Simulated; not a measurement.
# InSe (model structure): what the settings do to the optical spectrum

Settings are changed, step by step, from a base run on InSe (model structure). The cell was made here by substitution or stacking, whether or not such a phase is known.

Program: an electronic-structure code. Level of theory: DFT, PBE, plane-wave PAW, default files, scalar-relativistic, independent-particle optical response without local fields. Results are calculated unless marked as measured.

### Step 1. The starting structure

The cell holds 4 atoms: 2 In and 2 Se. Its edges and angles: a = 6.963 Å, b = 4.020 Å, c = 34.062 Å, α = 90.0°, β = 90.0°, γ = 30.0°. All Ga replaced by In in a single layer of GaSe. Vacuum lies along c. The height across the vacuum is the one that the program set for its solve, not the one typed.

### Step 2. Relaxation

The structure was built or cut out here, so it is relaxed before any spectrum is computed.

This step: DFT, PBE, plane-wave PAW, default files, scalar-relativistic, relaxation.

input.yaml reads:

```yaml
crystal:
  lattice:
    - [6.96341682, 0.0, 0.0]
    - [3.48170841, 2.01016529, 0.0]
    - [0.0, 0.0, 20.7757]
  atoms:
    - { symbol: In, position: [0.66666667, 0.0, 0.43990464] }
    - { symbol: In, position: [0.66666667, 0.0, 0.56009536] }
    - { symbol: Se, position: [0.0, 0.0, 0.37651637] }
    - { symbol: Se, position: [0.0, 0.0, 0.62348363] }
  periodic: [true, true, false]
kpoints:
  mp_grid: { grid: [13, 13, 1] }
scf:
  occupations: { method: fermi_dirac, width: 0.05 }
hamiltonian:
  xc: pbe
  pseudopotentials: { kind: paw }
output:
  forces: true
  stress: true
relax:
  f_tol: 0.02
  max_steps: 50
  cell: {}
```

The run is started by

```console
$ dft run input.yaml --threads 4 --pin off --max-ram 8192MiB --backend cpu --events-out ev --progress --plain --runs-dir out
```

Numbers of over 12 decimals in the logs are rounded to 6 here.

What it wrote:

```text
[...]
cell:  # Å, volume = 492.0696 Å³
    - [7.074155, -3.009862222995942e-16, 0]
    - [3.537077, 2.042133, 0]
    - [0, 0, 34.061835407164]
  atoms:
    - { symbol: In, position: [0.666667, 0, 0.263505] }
    - { symbol: In, position: [0.666667, 0, 0.346435757797] }
    - { symbol: Se, position: [3.236478549384977e-19, 0, 0.226077] }
    - { symbol: Se, position: [-3.236478549385008e-19, 0, 0.383864] }
[key lines of the parts left out:]
SCF converged after 8 iterations
Free energy (F): -22135.940339 eV
Fermi energy:    -5.154175 eV
P = ½ c Tr σ = -0.0100 N/m
```

Elapsed: 44 s, on 4 threads of Intel Xeon Platinum 8259CL at 2.50GHz (Skylake/Cascade Lake), shared host; peak memory 1.1 GiB; 2.7 min of CPU time.

With the open boundary the program solves in a cell lengthened to 34.1 Å along the normal; volumes below are of that cell.

The steps of the relaxation:

```csv
step,energy less that of the first step (eV),largest force component (eV/Å),volume (Å³)
1,0.0000,2.6683,476.78
2,-0.3512,0.5311,484.32
3,-0.3697,0.0955,487.11
4,-0.3744,0.0319,490.63
5,-0.3748,0.0006,492.07
6*,-0.3754,0.0007,492.07
```

Relaxation steps marked * repeat the geometry before them on a plane-wave basis chosen anew for their cell, so energy and pressure can jump there.

The run keeps the 12 symmetry operations that it works with, so distortions that break them were not tested.

```csv
cell as run,before,after,change
a (Å),6.963,7.074,+1.6 %
b (Å),4.020,4.084,+1.6 %
```

The atoms that moved most (Å, along periodic axes as changes of fractional coordinates times the final cell, across vacuum about the mean position):

```csv
atom,dx,dy,dz,length
In2,0.000,0.000,0.164,0.164
In1,0.000,0.000,-0.164,0.164
Se3,0.000,0.000,-0.122,0.122
Se4,0.000,0.000,0.122,0.122
```

The relaxation ends with a largest force component of 7.2e-4 eV/Å.

### Step 3. Spectrum

The spectrum is a sum over vertical transitions between filled and empty bands at the fixed density, so many empty bands are needed.

This step: DFT, PBE, plane-wave PAW, default files, scalar-relativistic, independent-particle optical response without local fields.

input.yaml reads:

```yaml
crystal:
  lattice:
    - [7.0741549538, 0.0, 0.0]
    - [3.5370774769, 2.0421326334, 0.0]
    - [0.0, 0.0, 20.37]
  atoms:
    - { symbol: In, position: [0.6666666667, 0.0, 0.4306633401] }
    - { symbol: In, position: [0.6666666667, 0.0, 0.5693366599] }
    - { symbol: Se, position: [0.0, 0.0, 0.3680777748] }
    - { symbol: Se, position: [0.0, 0.0, 0.6319222252] }
kpoints:
  mp_grid: { grid: [13, 13, 1] }
scf:
  occupations: { method: fixed }
hamiltonian:
  xc: pbe
  pseudopotentials: { kind: paw }
output:
  optics:
    e_range: [0, 10]
    de: 0.05
    sigma: 0.1
    nscf_kmesh: { grid: [24, 24, 1] }
    bands: { spectra_wanted_up_to: 10 }
```

What it wrote:

```text
[...]
Crystal: 4 atoms, lattice volume = 294.272 Å³
Basis set: ecut = 420 eV, 5733 PW (Γ)
Bands: 35, of which v1, the nominal top of the filled ones, is band 29 counted from 1 (28 counted from 0)
[...]
k-points: 21 of 169 (time reversal used)
[...]
SCF 1 converged in 9 iterations: F = -22135.940326 eV  dr2 = 9.64e-12
[...]
SCF converged after 9 iterations
Free energy (F): -22135.940326 eV
[...]
Fermi energy:    -0.955751 eV
[...]
(head of the table of spectra)
# eps_inf(xx yy zz) = 4.145576 4.145576 4.194323
# eps_inf_bands = all
# eps_inf_summed_bands(xx yy zz) = 4.080334 4.080334 4.127289
# eps_inf_completed(xx yy zz) = 4.145576 4.145576 4.194323
# k_sum = mesh_cells
# eps2_relative_error = 0.0076
# eps_inf_relative_error = 0.0038
# f_sum_n_eff(xx yy zz) = 20.473721 20.473721 20.345045 of n_electrons = 58.000000
# f_sum_n_eff_momentum_only(xx yy zz) = 17.507714 17.507714 17.327744
# n_bands = 63
# n_bands_set_by = photon_energy
# valid_up_to_ev = 14.841879
# evaluated_top_ev = 63.800000
# all_electron_strengths = true
# band_completion = completed
# lanczos_steps = 9
# wanted_up_to_ev = 10.000000
# change_inside_cells = 0.0003 (estimated)
```

It took 88 s on 4 threads; peak memory 1.9 GiB; 5.5 min of CPU time.

Numbers from this step:

| Item | Value |
| --- | --- |
| static polarisability along x | 5.099 Å |
| onset (0.5 % absorbance, or the direct gap if higher) | 1.855 eV |
| strongest absorbance peak | 4.190 eV |
| peak absorbance | 24.89 % |
| least direct gap on the mesh | 1.470 eV |
| bands summed | 63 |
| spectra valid up to | 14.84 eV |
| program's estimate of the k-sum error in Im epsilon | 0.76 % |
| electrons in the f-sum | 20.47 |

The absorbance of the free sheet, E ∥ x or y has structure finer than the step of the table below, so its rows give means over 0.5 eV, whole bins alone (the curve runs from 0 to 10 eV). Peaks (eV: height): 4.20: 24.9, 5.05: 16.7, 6.10: 21.4, 8.95: 9.56.

Absorbance of the free sheet, E ∥ x or y against photon energy; means over each step:

```
photon energy (eV)  absorbance of the free sheet, E ∥ x or y (%)
               1.5                                       0.00122
               2.0                                          1.80
               2.5                                          2.72
               3.0                                          6.99
               3.5                                          16.7
               4.0                                          23.7
               4.5                                          17.2
               5.0                                          14.4
               5.5                                          13.9
               6.0                                          18.5
               6.5                                          15.5
               7.0                                          10.6
               7.5                                          8.50
               8.0                                          8.30
               8.5                                          5.77
               9.0                                          7.70
               9.5                                          7.59
```

### Step 4. Uniaxial strain, x +4.0 %

How does the response follow a deformation of the cell?

The cell differs from the one that the last finished run ended in (a 7.074 → 7.357 Å, b 4.084 → 4.207 Å, γ 30.0 → 29.0°).

input.yaml, the sections that differ from step 3:

```yaml
crystal:
  lattice:
    - [7.3571211519, 0.0, 0.0]
    - [3.678560576, 2.0421326334, 0.0]
    - [0.0, 0.0, 20.37]
  atoms:
    - { symbol: In, position: [0.6666666667, 0.0, 0.4306633401] }
    - { symbol: In, position: [0.6666666667, 0.0, 0.5693366599] }
    - { symbol: Se, position: [0.0, 0.0, 0.3680777748] }
    - { symbol: Se, position: [0.0, 0.0, 0.6319222252] }
output:
  optics:
    e_range: [0, 10]
    de: 0.05
    sigma: 0.1
    nscf_kmesh: { grid: [22, 22, 1] }
    bands: { spectra_wanted_up_to: 10 }
# kpoints, scf, hamiltonian: as in step 3
```

What it wrote:

```text
Error: lattice basis is severely non-reduced: shortest translation is 4.0843 Å, but the {-1,0,1}³ search on the as-given basis sees 4.2074 Å — symmetry detection works on the as-given basis, and so does FFT-grid sizing under basis.fft_grid_basis: typed, and both would misbehave. In the place of this lattice type its Niggli-reduced vectors on the same Cartesian axes, the atoms on those, and anew each key that counts a [...]
```

Elapsed: 0.03 s, on 4 threads; peak memory 0.045 GiB.

The run ended with an error.

The program's message: “Error: lattice basis is severely non-reduced: shortest translation is 4.0843 Å, but the {-1,0,1}³ search on the as-given basis sees 4.2074 Å — symmetry detection works on the as-given basis, and so do …”

### Step 5. Settings drawn wide

A setting or two is moved away from the usual value to see whether the spectrum cares.

Edit input.yaml of step 4 so:

```diff
@@ -2,4 +2,4 @@
   lattice:
-    - [7.3571211519, 0.0, 0.0]
-    - [3.678560576, 2.0421326334, 0.0]
+    - [7.0741549538, 0.0, 0.0]
+    - [3.5370774769, 2.0421326334, 0.0]
     - [0.0, 0.0, 20.37]
@@ -16,3 +16,3 @@
   xc: pbe
-  pseudopotentials: { kind: paw }
+  pseudopotentials: { kind: paw_fr }
 output:
@@ -22,3 +22,6 @@
     sigma: 0.1
-    nscf_kmesh: { grid: [22, 22, 1] }
+    nscf_kmesh: { grid: [24, 24, 1] }
     bands: { spectra_wanted_up_to: 10 }
+magnetization:
+  noncollinear: true
+  spin_orbit: true
```

What it wrote:

```text
Engine: dft, x86_64-unknown-linux-gnu
Pseudopotentials: kind: paw_fr
Pseudopotential: In, paw_fr, valence charge 13, recommended cutoff 420 eV (normal), In.paw#standard-fr
Pseudopotential: Se, paw_fr, valence charge 16, recommended cutoff 420 eV (normal), Se.paw#standard-fr
Functional definition: PBE
  parameter kappa = 0.804
  parameter beta = 0.066725
  exchange = pbe_x(kappa = kappa, mu = beta*pi^2/3)
  correlation = pbe_c(beta = beta)
non-collinear run that drives no moment, with spin-orbit: no starting moment large enough to seed its density (crystal.atoms[].spin), no starting occupations that ask for one, no magnetisation constraint and no magnetic field, so the semilocal B_xc is pinned to zero
Crystal: 4 atoms, lattice volume = 294.272 Å³
Basis set: ecut = 420 eV, 5733 PW (Γ)
Bands: 70, of which v1, the nominal top of the filled ones, is band 58 counted from 1 (57 counted from 0)
Symmetry: 12 space group operations + 12 with time reversal
Magnetic group: BNS 187.210 (UNI 1440), of the structure as read, at distance tolerance 6.7e-5 Å
k-points: 21 of 169 (time reversal used)
Projection manifold: j_resolved (fully-relativistic pseudo-atomic orbitals)
Non-local potential: In, projectors of the file, l = 0: 2, l = 1: 4, l = 2: 4, l = 3: 4
Non-local potential: Se, projectors of the file, l = 0: 2, l = 1: 4, l = 2: 6, l = 3: 2
PAW form: soft (Blöchl's): semilocal exchange-correlation on the pseudo side does not see the compensation charge
PAW one-centre angular grid: In, 590 points (default); XC on 64 Gauss nodes
PAW one-centre angular grid: Se, 590 points (default); XC on 96 Gauss nodes
Initial density: superposition of atomic densities (neutral atoms: chi_scale 0, normalization atom)
Initial wavefunctions: pseudopotential atomic-orbital guess
Functional: x = pbe(κ = 0.804, μ = 0.219515), c = pbe(β = 0.066725)
SCF iter   1: F=—  HF=-22140.589572 eV  |F-HF|=—  |Δ(HF+E_count)|=         —  Δρ=1.89e-2  dr2=2.04e0  dr2_m=0.00e0 (ungated)  ethr=3.10e-3  |M|=0.00e0 ∫|m|=0.00e0 μB  |m|>n=0.0e0 m-floor=0.0e0 τ_xc=0.0e0  β_m=0.30  ⟨swp⟩=6.8  Hψ=6212  notcnv=0  defer=168
preconditioner: auto → Resta (q_TF=auto, 2.081 Å⁻¹)  ε∞=2.0  [insulator: Δε(μ)=1.500 eV  Ē_g=13.511 eV  n_scr=54 (ndim 8)  ℏωp=13.3 eV  f_vac=0.573  ε∞_Penn≈2.0  vacuum switching on, ρ_ref=1.3e-2 e/Å³]
spin=Noncollinear: Resta preconditioning applied to the charge; magnetization (m_x, m_y, m_z) channels mix plain (no charge-response kernel on spin).
SCF iter   2: F=—  HF=-22140.178521 eV  |F-HF|=—  |Δ(HF+E_count)|=   4.11e-1  Δρ=1.15e-2  dr2=4.52e-1  dr2_m=0.00e0 (ungated)  ethr=3.10e-3  |M|=0.00e0 ∫|m|=0.00e0 μB  |m|>n=0.0e0 m-floor=0.0e0 τ_xc=0.0e0  β_m=0.41  ⟨swp⟩=2.0  Hψ=1821  notcnv=0  defer=167
SCF iter   3: F=—  HF=-22140.109832 eV  |F-HF|=—  |Δ(HF+E_count)|=   6.87e-2  Δρ=5.71e-3  dr2=7.51e-2  dr2_m=0.00e0 (ungated)  ethr=7.79e-4  |M|=0.00e0 ∫|m|=0.00e0 μB  |m|>n=0.0e0 m-floor=0.0e0 τ_xc=0.0e0  β_m=0.53  ⟨swp⟩=2.1  Hψ=1750  notcnv=0  defer=168
SCF iter   4: F=—  HF=-22140.112193 eV  |F-HF|=—  |Δ(HF+E_count)|=   2.36e-3  Δρ=1.43e-3  dr2=4.34e-3  dr2_m=0.00e0 (ungated)  ethr=1.30e-4  |M|=0.00e0 ∫|m|=0.00e0 μB  |m|>n=0.0e0 m-floor=0.0e0 τ_xc=0.0e0  β_m=0.63  ⟨swp⟩=2.9  Hψ=2146  notcnv=0  defer=168
SCF iter   5: F=—  HF=-22140.113295 eV  |F-HF|=—  |Δ(HF+E_count)|=   1.10e-3  Δρ=3.00e-4  dr2=2.19e-4  dr2_m=0.00e0 (ungated)  ethr=7.49e-6  |M|=0.00e0 ∫|m|=0.00e0 μB  |m|>n=0.0e0 m-floor=0.0e0 τ_xc=0.0e0  β_m=0.61  ⟨swp⟩=2.2  Hψ=2555  notcnv=0  defer=168
SCF iter   6: F=—  HF=-22140.113363 eV  |F-HF|=—  |Δ(HF+E_count)|=   6.81e-5  Δρ=1.17e-4  dr2=3.80e-5  dr2_m=0.00e0 (ungated)  ethr=3.78e-7  |M|=0.00e0 ∫|m|=0.00e0 μB  |m|>n=0.0e0 m-floor=0.0e0 τ_xc=0.0e0  β_m=0.78  ⟨swp⟩=2.0  Hψ=2532  notcnv=0  defer=168
SCF iter   7: F=—  HF=-22140.113417 eV  |F-HF|=—  |Δ(HF+E_count)|=   5.34e-5  Δρ=2.22e-5  dr2=1.53e-6  dr2_m=0.00e0 (ungated)  ethr=6.55e-8  |M|=0.00e0 ∫|m|=0.00e0 μB  |m|>n=0.0e0 m-floor=0.0e0 τ_xc=0.0e0  β_m=0.84  ⟨swp⟩=2.0  Hψ=1688  notcnv=0  defer=166
SCF iter   8: F=—  HF=-22140.113475 eV  |F-HF|=—  |Δ(HF+E_count)|=   5.85e-5  Δρ=4.78e-6  dr2=6.27e-8  dr2_m=0.00e0 (ungated)  ethr=2.64e-9  |M|=0.00e0 ∫|m|=0.00e0 μB  |m|>n=0.0e0 m-floor=0.0e0 τ_xc=0.0e0  β_m=0.88  ⟨swp⟩=2.0  Hψ=2268  notcnv=0  defer=162
SCF iter   9: F=—  HF=-22140.113475 eV  |F-HF|=—  |Δ(HF+E_count)|=   5.75e-8  Δρ=1.46e-6  dr2=5.62e-9  dr2_m=0.00e0 (ungated)  ethr=1.08e-10  |M|=0.00e0 ∫|m|=0.00e0 μB  |m|>n=0.0e0 m-floor=0.0e0 τ_xc=0.0e0  β_m=0.83  ⟨swp⟩=2.4  Hψ=2550  notcnv=0  defer=162
SCF iter  10: F=—  HF=-22140.113475 eV  |F-HF|=—  |Δ(HF+E_count)|=   1.54e-9  Δρ=3.71e-7  dr2=1.19e-9  dr2_m=0.00e0 (ungated)  ethr=9.70e-12  |M|=0.00e0 ∫|m|=0.00e0 μB  |m|>n=0.0e0 m-floor=0.0e0 τ_xc=0.0e0  β_m=0.75  ⟨swp⟩=3.0  Hψ=2920  notcnv=0  defer=162
SCF iter  11: F=—  HF=-22140.113475 eV  |F-HF|=—  |Δ(HF+E_count)|=  2.18e-11  Δρ=1.34e-7  dr2=1.29e-10  dr2_m=0.00e0 (ungated)  ethr=2.05e-12  |M|=0.00e0 ∫|m|=0.00e0 μB  |m|>n=0.0e0 m-floor=0.0e0 τ_xc=0.0e0  β_m=0.82  ⟨swp⟩=2.0  Hψ=1608  notcnv=0  defer=162
SCF iter  12: F=-22140.113475 eV  HF=-22140.113475 eV  |F-HF|=4.73e-11  |Δ(HF+E_count)|=  3.64e-11  Δρ=4.35e-8  dr2=9.58e-12  dr2_m=0.00e0 (ungated)  ethr=1.00e-12  |M|=0.00e0 ∫|m|=0.00e0 μB  |m|>n=0.0e0 m-floor=0.0e0 τ_xc=0.0e0  ⟨swp⟩=16.8  Hψ=7520  notcnv=0
SCF 1 converged in 12 iterations: F = -22140.113475 eV  dr2 = 9.58e-12
[...]
NSCF: frozen V_eff on 61 k-points
```

The job ended after 7.5 min (4 threads; peak memory 4.6 GiB).

In the SCF lines HF is the Harris–Foulkes energy and dr2 the Hartree energy of the density residual, in eV; the loop may stop once dr2 is under the threshold and the program's other checks hold. Hψ counts applications of the Hamiltonian.

The run was cut off at the time limit after its SCF cycle had converged; no result of it is taken.

(Continued in part 2 of 2.)

[Logs are printed without paths, hosts, clocks, repeated set-up lines and the standing remarks that a program may print on its own settings, such as how far it seeks lower states.]

[Hosts, paths, dates, database ids (printed as entryN), source tags and the programs' standing remarks are cut or masked in the printed files.]
